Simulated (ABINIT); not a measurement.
# Beyond one shot: BaTiO3 (P4mm), part 2 of 5

Wanted: G0W0 and self-consistent gaps of BaTiO3 (P4mm), with the cost of the cycles.

ABINIT 10.8.3; PBE and many-body steps on it, plane waves. Known limits of the many-body steps: not at the basis limit; no spin-orbit coupling; coarse k mesh.

So far. Step 4 (G0W0): The gap on the mesh goes from 1.85 eV to 3.43 eV, a correction of +1.58 eV. Step 5 (QSGW, cycle 1): Against G0W0 in ABINIT (4×4×4 mesh, 56 bands, screening to 87.1 eV, Godby-Needs plasmon pole), the gap moves by +0.439 eV.

**6. Screening, 4×4×4 mesh, 56 bands, screening to 87.1 eV**

This step: RPA screening on PBE, plane waves, norm-conserving pseudopotentials.

Input file run.abi:

```
acell 3*1.0 Angstrom
rprim 
  3.990480000000 0.000000000000 0.000000000000
  0.000000000000 3.990480000000 0.000000000000
  0.000000000000 0.000000000000 4.023030000000
ntypat 3
znucl 56 22 8
natom 5
typat 1 2 3 3 3
xred 
  0.000000000000 0.000000000000 0.000000000000
  0.500000000000 0.500000000000 0.522000000000
  0.500000000000 0.500000000000 0.979000000000
  0.500000000000 0.000000000000 0.488000000000
  0.000000000000 0.500000000000 0.488000000000
pp_dirpath "pseudos"
pseudos "Ba.upf, Ti.upf, O.upf"
ecut 38
ngkpt 4 4 4
nshiftk 1
shiftk 0 0 0
kptopt 1
chksymbreak 0
istwfk *1
occopt 1
irdwfk 1
optdriver 3
nband 56
ecuteps 3.2
inclvkb 2
awtr 1
symchi 1
gwcalctyp 28
mbpt_sciss 2.379 eV
nqptdm 1
qptdm 
  0 0 0
indata_prefix "in"
outdata_prefix "out"
tmpdata_prefix "tmp"
```

Launch:

```console
> OMP_NUM_THREADS=1 mpirun -n 4 abinit run.abi > log
```

Output:

```text
.Version 10.8.3 of ABINIT. v10.8.2 released Aug 2026.

 Symmetries : space group P4 m m (# 99); Bravais tP (primitive tetrag.)
[... echo of the input left out ...]
== DATASET  1 ==================================================================
-   mpi_nproc: 4, omp_nthreads: 1 (-1 if OMP is not activated)

--- !DatasetInfo
iteration_state: {dtset: 1, }
dimensions: {natom: 5, nkpt: 18, mband: 56, nsppol: 1, nspinor: 1, nspden: 1, mpw: 4868, }
cutoff_energies: {ecut:  38.0, pawecutdg:  -1.0, }
electrons: {nelect:   4.00000000E+01, charge:   0.00000000E+00, occopt:   1.00000000E+00, tsmear:   1.00000000E-02, }

 SCREENING: Calculation of the susceptibility and dielectric matrices

 Based on a program developped by R.W. Godby, V. Olevano, G. Onida, and L. Reining.
 Incorporated in ABINIT by V. Olevano, G.-M. Rignanese, and M. Torrent.
.Using double precision arithmetic ; gwpc =  8

[... cell and pseudopotentials left out ...]
--------------------------------------------------------------------------------

 ==== K-mesh for the wavefunctions ====
 Number of points in the irreducible wedge :    18
[... list of points left out ...]
 Together with  8 symmetry operations and time-reversal symmetry
 yields    64 points in the full Brillouin Zone.

 ==== Q-mesh for the screening function ====
 Number of points in the irreducible wedge :    18
[... list of points left out ...]
 Together with  8 symmetry operations and time-reversal symmetry
 yields    64 points in the full Brillouin Zone.

 setmesh: FFT mesh size selected  =    27x   27x   27
          total number of points  =        19683

 vcoul_init : cutoff-mode = AUXILIARY_FUNCTION
 q-points for optical limit:   1
     1)      0.000010    0.000020    0.000030

 Dielectric matrix will be calculated only for some
 selected q points provided by the user through the input variables
 nqptdm and qptdm

- screening: taking advantage of time-reversal symmetry
- Maximum band index for partially occupied states nbvw = 20
- Remaining bands to be divided among processors   nbcw = 36
- Number of bands treated by each node ~9

 rdqps: reading QP wavefunctions of the previous step
        looking for file in_QPS
 file not found, 1st iteration initialized with KS eigenelements

 screening : performing a first self-consistency
 update of the energies in W by a scissor operator
 applying a scissor operator of [eV] :   2.379

 Number of electrons calculated from density =   40.0000; Expected =   40.0000
 average of density, n =  0.092525
 r_s =    1.3716
 omega_plasma =   29.3417 [eV]

 calculating chi0 at frequencies [eV] :
  1    0.000000E+00    0.000000E+00
  2    0.000000E+00    2.934172E+01

--------------------------------------------------------------------------------
  q-point number  1        q = ( 0.000000, 0.000000, 0.000000) [r.l.u.]
--------------------------------------------------------------------------------
[... chi0 elements left out ...]
 For q-point:  0.000010 0.000020 0.000030
  dielectric constant =   4.5709
  dielectric constant without local fields =   4.9081

  Average fulfillment of the sum rule on Im[epsilon] for q-point    1 :     42.24  [%]
[... wings left out ...]
== END DATASET(S) ==============================================================
================================================================================

 -outvars: echo values of variables after computation  --------
           etotal      0.0000000000E+00
            nband          56
             nkpt          18
          spgroup          99
 [... the other variables as echoed above ...]

 Calculation completed.
```

Wall time 9.9 s (4 MPI ranks of Intel Xeon 6975P-C (Granite Rapids), shared host); peak memory 1.1 GiB; 38 s of CPU time.

Numbers from this step:

```
ε∞ with local fields, on this mesh, along the program's q direction : 4.571
the same without local fields                                       : 4.908
plasma frequency                                                    : 29.34 eV
plane waves in the screening matrix                                 : 123
```

This screening uses the functional's bands under a rigid shift, the mean opening of the cycle before.

**7. Screening, 4×4×4 mesh, 56 bands, screening to 87.1 eV**

This step: RPA screening on PBE from quasiparticle energies and orbitals, plane waves, norm-conserving pseudopotentials.

run.abi, as its differences from that of step 6:

```diff
@@ -32,7 +32,23 @@
 symchi 1
+irdqps 1
 gwcalctyp 28
-mbpt_sciss 2.379 eV
-nqptdm 1
+nqptdm 17
 qptdm 
-  0 0 0
+  0.2500000000 0.0000000000 0.0000000000
+  0.5000000000 0.0000000000 0.0000000000
+  0.2500000000 0.2500000000 0.0000000000
+  0.5000000000 0.2500000000 0.0000000000
+  0.5000000000 0.5000000000 0.0000000000
+  0.0000000000 0.0000000000 0.2500000000
+  0.2500000000 0.0000000000 0.2500000000
+  0.5000000000 0.0000000000 0.2500000000
+  0.2500000000 0.2500000000 0.2500000000
+  0.5000000000 0.2500000000 0.2500000000
+  0.5000000000 0.5000000000 0.2500000000
+  0.0000000000 0.0000000000 0.5000000000
+  0.2500000000 0.0000000000 0.5000000000
+  0.5000000000 0.0000000000 0.5000000000
+  0.2500000000 0.2500000000 0.5000000000
+  0.5000000000 0.2500000000 0.5000000000
+  0.5000000000 0.5000000000 0.5000000000
 indata_prefix "in"
```

Input file mrgscr.stdin:

```
2
merged
q0_SCR
out_SCR
1
```

Launch:

```console
> OMP_NUM_THREADS=1 mpirun -n 4 abinit run.abi > log; mrgscr < mrgscr.stdin
```

Output:

```text
.Version 10.8.3 of ABINIT. v10.8.2 released Aug 2026.

 Symmetries : space group P4 m m (# 99); Bravais tP (primitive tetrag.)
[... echo of the input left out ...]
== DATASET  1 ==================================================================
-   mpi_nproc: 4, omp_nthreads: 1 (-1 if OMP is not activated)

--- !DatasetInfo
iteration_state: {dtset: 1, }
dimensions: {natom: 5, nkpt: 18, mband: 56, nsppol: 1, nspinor: 1, nspden: 1, mpw: 4868, }
cutoff_energies: {ecut:  38.0, pawecutdg:  -1.0, }
[...]
q-point number  1        q = ( 0.250000, 0.000000, 0.000000) [r.l.u.]
--------------------------------------------------------------------------------
[... chi0 elements left out ...]
  Average fulfillment of the sum rule on Im[epsilon] for q-point    2 :     61.53  [%]

--------------------------------------------------------------------------------
  q-point number  2        q = ( 0.500000, 0.000000, 0.000000) [r.l.u.]
--------------------------------------------------------------------------------
[... chi0 elements left out ...]
  Average fulfillment of the sum rule on Im[epsilon] for q-point    3 :     52.61  [%]

 [... 15 further q-points ...]
```

The job ended after 30 s (4 MPI ranks; peak memory 1.1 GiB).

This step gave:

```yaml
plasma_frequency: 29.34 eV
plane_waves_in_the_screening_matrix: 123
```

This screening reads the quasiparticle levels of the cycle before.

**8. QSGW, cycle 2**

The corrected levels of the last cycle go back in.

This step: QSGW on PBE, plane waves, norm-conserving pseudopotentials.

run.abi, as its differences from that of step 7:

```diff
@@ -26,12 +26,10 @@
 irdwfk 1
-optdriver 3
+optdriver 4
 nband 56
-ecuteps 3.2
-inclvkb 2
-awtr 1
-symchi 1
-irdqps 1
 gwcalctyp 28
-nqptdm 17
-qptdm 
+ecutsigx 38
+symsigma 0
+nkptgw 18
+kptgw 
+  0.0000000000 0.0000000000 0.0000000000
   0.2500000000 0.0000000000 0.0000000000
@@ -53,2 +51,26 @@
   0.5000000000 0.5000000000 0.5000000000
+bdgw 
+  12 26
+  12 26
+  12 26
+  12 26
+  12 26
+  12 26
+  12 26
+  12 26
+  12 26
+  12 26
+  12 26
+  12 26
+  12 26
+  12 26
+  12 26
+  12 26
+  12 26
+  12 26
+ecuteps 3.2
+irdscr 1
+ppmodel 1
+irdqps 1
+rhoqpmix 0.3
 indata_prefix "in"
```

Launch:

```console
> OMP_NUM_THREADS=1 mpirun -n 4 abinit run.abi > log
```

Output:

```text
.Version 10.8.3 of ABINIT. v10.8.2 released Aug 2026.

 Symmetries : space group P4 m m (# 99); Bravais tP (primitive tetrag.)
[... echo of the input left out ...]
== DATASET  1 ==================================================================
-   mpi_nproc: 4, omp_nthreads: 1 (-1 if OMP is not activated)

--- !DatasetInfo
iteration_state: {dtset: 1, }
dimensions: {natom: 5, nkpt: 18, mband: 56, nsppol: 1, nspinor: 1, nspden: 1, mpw: 4868, }
cutoff_energies: {ecut:  38.0, pawecutdg:  -1.0, }
[...]
.  kptgw no:  3; Maximum DeltaE = (  -0.306   0.001) for band index:  1
[...]
.  kptgw no: 17; Maximum DeltaE = (  -0.303   0.000) for band index:  2
.  kptgw no: 18; Maximum DeltaE = (  -0.285   0.002) for band index:  2

== END DATASET(S) ==============================================================
================================================================================

 -outvars: echo values of variables after computation  --------
           etotal      0.0000000000E+00
            nband          56
             nkpt          18
          spgroup          99
 [... the other variables as echoed above ...]

 Calculation completed.
```

It took 2.8 min on 4 MPI ranks; peak memory 2.5 GiB.

Numbers from this step:

- quasiparticle gap on the mesh: 4.279 eV
- gap of the density functional on the mesh: 1.851 eV
- k of the valence top: 0.5, 0.5, 0.5
- k of the conduction bottom: 0, 0, 0
- least direct quasiparticle gap on the computed points: 4.637 eV

Against the cycle before, the gap moves by +0.407 eV.

**9. Screening, 4×4×4 mesh, 56 bands, screening to 87.1 eV**

This step: RPA screening on PBE, plane waves, norm-conserving pseudopotentials.

Input file run.abi:

```
acell 3*1.0 Angstrom
rprim 
  3.990480000000 0.000000000000 0.000000000000
  0.000000000000 3.990480000000 0.000000000000
  0.000000000000 0.000000000000 4.023030000000
ntypat 3
znucl 56 22 8
natom 5
typat 1 2 3 3 3
xred 
  0.000000000000 0.000000000000 0.000000000000
  0.500000000000 0.500000000000 0.522000000000
  0.500000000000 0.500000000000 0.979000000000
  0.500000000000 0.000000000000 0.488000000000
  0.000000000000 0.500000000000 0.488000000000
pp_dirpath "pseudos"
pseudos "Ba.upf, Ti.upf, O.upf"
ecut 38
ngkpt 4 4 4
nshiftk 1
shiftk 0 0 0
kptopt 1
chksymbreak 0
istwfk *1
occopt 1
irdwfk 1
optdriver 3
nband 56
ecuteps 3.2
inclvkb 2
awtr 1
symchi 1
gwcalctyp 28
mbpt_sciss 2.735 eV
nqptdm 1
qptdm 
  0 0 0
indata_prefix "in"
outdata_prefix "out"
tmpdata_prefix "tmp"
```

Output:

```text
.Version 10.8.3 of ABINIT. v10.8.2 released Aug 2026.

 Symmetries : space group P4 m m (# 99); Bravais tP (primitive tetrag.)
[... echo of the input left out ...]
== DATASET  1 ==================================================================
-   mpi_nproc: 4, omp_nthreads: 1 (-1 if OMP is not activated)

--- !DatasetInfo
iteration_state: {dtset: 1, }
dimensions: {natom: 5, nkpt: 18, mband: 56, nsppol: 1, nspinor: 1, nspden: 1, mpw: 4868, }
cutoff_energies: {ecut:  38.0, pawecutdg:  -1.0, }
[...]
[... chi0 elements left out ...]
 For q-point:  0.000010 0.000020 0.000030
  dielectric constant =   4.4437
  dielectric constant without local fields =   4.7640

  Average fulfillment of the sum rule on Im[epsilon] for q-point    1 :     42.83  [%]
[... wings left out ...]
== END DATASET(S) ==============================================================
================================================================================

 -outvars: echo values of variables after computation  --------
           etotal      0.0000000000E+00
            nband          56
             nkpt          18
          spgroup          99
 [... the other variables as echoed above ...]

 Calculation completed.
```

Run time: 9.1 s. Hardware: 4 MPI ranks; peak memory 0.97 GiB; 35 s of CPU time.

This step gave:

* ε∞ with local fields, on this mesh, along the program's q direction: 4.444
* the same without local fields: 4.764
* plasma frequency: 29.34 eV
* plane waves in the screening matrix: 123

This screening uses the functional's bands under a rigid shift, the mean opening of the cycle before.

**10. Screening, 4×4×4 mesh, 56 bands, screening to 87.1 eV**

This step: RPA screening on PBE from quasiparticle energies and orbitals, plane waves, norm-conserving pseudopotentials.

run.abi, as its differences from that of step 9:

```diff
@@ -32,7 +32,23 @@
 symchi 1
+irdqps 1
 gwcalctyp 28
-mbpt_sciss 2.735 eV
-nqptdm 1
+nqptdm 17
 qptdm 
-  0 0 0
+  0.2500000000 0.0000000000 0.0000000000
+  0.5000000000 0.0000000000 0.0000000000
+  0.2500000000 0.2500000000 0.0000000000
+  0.5000000000 0.2500000000 0.0000000000
+  0.5000000000 0.5000000000 0.0000000000
+  0.0000000000 0.0000000000 0.2500000000
+  0.2500000000 0.0000000000 0.2500000000
+  0.5000000000 0.0000000000 0.2500000000
+  0.2500000000 0.2500000000 0.2500000000
+  0.5000000000 0.2500000000 0.2500000000
+  0.5000000000 0.5000000000 0.2500000000
+  0.0000000000 0.0000000000 0.5000000000
+  0.2500000000 0.0000000000 0.5000000000
+  0.5000000000 0.0000000000 0.5000000000
+  0.2500000000 0.2500000000 0.5000000000
+  0.5000000000 0.2500000000 0.5000000000
+  0.5000000000 0.5000000000 0.5000000000
 indata_prefix "in"
```

mrgscr.stdin is that of step 7.

Launch:

```console
> OMP_NUM_THREADS=1 mpirun -n 4 abinit run.abi > log; mrgscr < mrgscr.stdin
```

Output:

```text
.Version 10.8.3 of ABINIT. v10.8.2 released Aug 2026.

 Symmetries : space group P4 m m (# 99); Bravais tP (primitive tetrag.)
[... echo of the input left out ...]
== DATASET  1 ==================================================================
-   mpi_nproc: 4, omp_nthreads: 1 (-1 if OMP is not activated)

--- !DatasetInfo
iteration_state: {dtset: 1, }
dimensions: {natom: 5, nkpt: 18, mband: 56, nsppol: 1, nspinor: 1, nspden: 1, mpw: 4868, }
cutoff_energies: {ecut:  38.0, pawecutdg:  -1.0, }
[...]
q-point number  1        q = ( 0.250000, 0.000000, 0.000000) [r.l.u.]
--------------------------------------------------------------------------------
[... chi0 elements left out ...]
  Average fulfillment of the sum rule on Im[epsilon] for q-point    2 :     62.08  [%]

--------------------------------------------------------------------------------
  q-point number  2        q = ( 0.500000, 0.000000, 0.000000) [r.l.u.]
--------------------------------------------------------------------------------
[... chi0 elements left out ...]
  Average fulfillment of the sum rule on Im[epsilon] for q-point    3 :     53.01  [%]

 [... 15 further q-points ...]
```

Wall time 30 s (4 MPI ranks); peak memory 1.1 GiB; 2 min of CPU time.

Numbers from this step:

| Quantity | Value |
| --- | --- |
| plasma frequency | 29.34 eV |
| plane waves in the screening matrix | 123 |

This screening reads the quasiparticle levels of the cycle before.

**11. QSGW, cycle 3**

This step: QSGW on PBE, plane waves, norm-conserving pseudopotentials.

run.abi, as its differences from that of step 10:

```diff
@@ -26,12 +26,10 @@
 irdwfk 1
-optdriver 3
+optdriver 4
 nband 56
-ecuteps 3.2
-inclvkb 2
-awtr 1
-symchi 1
-irdqps 1
 gwcalctyp 28
-nqptdm 17
-qptdm 
+ecutsigx 38
+symsigma 0
+nkptgw 18
+kptgw 
+  0.0000000000 0.0000000000 0.0000000000
   0.2500000000 0.0000000000 0.0000000000
@@ -53,2 +51,26 @@
   0.5000000000 0.5000000000 0.5000000000
+bdgw 
+  12 26
+  12 26
+  12 26
+  12 26
+  12 26
+  12 26
+  12 26
+  12 26
+  12 26
+  12 26
+  12 26
+  12 26
+  12 26
+  12 26
+  12 26
+  12 26
+  12 26
+  12 26
+ecuteps 3.2
+irdscr 1
+ppmodel 1
+irdqps 1
+rhoqpmix 0.3
 indata_prefix "in"
```

Launch:

```console
> OMP_NUM_THREADS=1 mpirun -n 4 abinit run.abi > log
```

Output:

```text
.Version 10.8.3 of ABINIT. v10.8.2 released Aug 2026.

 Symmetries : space group P4 m m (# 99); Bravais tP (primitive tetrag.)
[... echo of the input left out ...]
== DATASET  1 ==================================================================
-   mpi_nproc: 4, omp_nthreads: 1 (-1 if OMP is not activated)

--- !DatasetInfo
iteration_state: {dtset: 1, }
dimensions: {natom: 5, nkpt: 18, mband: 56, nsppol: 1, nspinor: 1, nspden: 1, mpw: 4868, }
cutoff_energies: {ecut:  38.0, pawecutdg:  -1.0, }
[...]
.  kptgw no:  3; Maximum DeltaE = (  -0.010   0.002) for band index: 13
[...]
.  kptgw no: 17; Maximum DeltaE = (  -0.073   0.005) for band index: 12
.  kptgw no: 18; Maximum DeltaE = (  -0.219  -0.006) for band index: 10

== END DATASET(S) ==============================================================
================================================================================

 -outvars: echo values of variables after computation  --------
           etotal      0.0000000000E+00
            nband          56
             nkpt          18
          spgroup          99
 [... the other variables as echoed above ...]

 Calculation completed.
```

It took 2.8 min on 4 MPI ranks; peak memory 2.5 GiB; 11 min of CPU time.

This step gave:

```yaml
quasiparticle_gap_on_the_mesh: 3.890 eV
gap_of_the_density_functional_on_the_mesh: 1.851 eV
k_of_the_valence_top: 0.5, 0.5, 0.5
k_of_the_conduction_bottom: 0, 0, 0
least_direct_quasiparticle_gap_on_the_computed_points: 4.289 eV
```

Against the cycle before, the gap moves by −0.389 eV.

**12. Screening, 4×4×4 mesh, 56 bands, screening to 87.1 eV**

This step: RPA screening on PBE, plane waves, norm-conserving pseudopotentials.

Input file run.abi:

```
acell 3*1.0 Angstrom
rprim 
  3.990480000000 0.000000000000 0.000000000000
  0.000000000000 3.990480000000 0.000000000000
  0.000000000000 0.000000000000 4.023030000000
ntypat 3
znucl 56 22 8
natom 5
typat 1 2 3 3 3
xred 
  0.000000000000 0.000000000000 0.000000000000
  0.500000000000 0.500000000000 0.522000000000
  0.500000000000 0.500000000000 0.979000000000
  0.500000000000 0.000000000000 0.488000000000
  0.000000000000 0.500000000000 0.488000000000
pp_dirpath "pseudos"
pseudos "Ba.upf, Ti.upf, O.upf"
ecut 38
ngkpt 4 4 4
nshiftk 1
shiftk 0 0 0
kptopt 1
chksymbreak 0
istwfk *1
occopt 1
irdwfk 1
optdriver 3
nband 56
ecuteps 3.2
inclvkb 2
awtr 1
symchi 1
gwcalctyp 28
mbpt_sciss 2.384 eV
nqptdm 1
qptdm 
  0 0 0
indata_prefix "in"
outdata_prefix "out"
tmpdata_prefix "tmp"
```

Output:

```text
.Version 10.8.3 of ABINIT. v10.8.2 released Aug 2026.

 Symmetries : space group P4 m m (# 99); Bravais tP (primitive tetrag.)
[... echo of the input left out ...]
== DATASET  1 ==================================================================
-   mpi_nproc: 4, omp_nthreads: 1 (-1 if OMP is not activated)

--- !DatasetInfo
iteration_state: {dtset: 1, }
dimensions: {natom: 5, nkpt: 18, mband: 56, nsppol: 1, nspinor: 1, nspden: 1, mpw: 4868, }
cutoff_energies: {ecut:  38.0, pawecutdg:  -1.0, }
[...]
[... chi0 elements left out ...]
 For q-point:  0.000010 0.000020 0.000030
  dielectric constant =   4.5690
  dielectric constant without local fields =   4.9060

  Average fulfillment of the sum rule on Im[epsilon] for q-point    1 :     42.25  [%]
[... wings left out ...]
== END DATASET(S) ==============================================================
================================================================================

 -outvars: echo values of variables after computation  --------
           etotal      0.0000000000E+00
            nband          56
             nkpt          18
          spgroup          99
 [... the other variables as echoed above ...]

 Calculation completed.
```

Elapsed: 8.9 s, on 4 MPI ranks; peak memory 0.97 GiB.

This step gave:

- ε∞ with local fields, on this mesh, along the program's q direction: 4.569
- the same without local fields: 4.906
- plasma frequency: 29.34 eV
- plane waves in the screening matrix: 123

This screening uses the functional's bands under a rigid shift, the mean opening of the cycle before.

(Part 2 of 5 ends here.)

[Paths, hosts, dates, memory and timing lines, banners, echoed tables and standing remarks are left out of the program output.]

[Logs are printed without paths, hosts, clocks, repeated set-up lines and the standing remarks that a program may print on its own settings, such as how far it seeks lower states.]

[Runs of the session that timed out or met a known fault of the program may be left out.]

[Hosts, paths, dates, database ids (printed as entryN), source tags and the programs' standing remarks are cut or masked in the printed files.]

[G0W0 gaps are taken among the corrected bands and points alone; a level outside them can change the order at an edge.]

[Where the unnamed code stands beside ABINIT at settings called matched, ABINIT's density can come from a denser mesh and the files from another edition; pairs whose starting gaps differed by over 0.03 eV were left out, so agreement reads better than it is.]
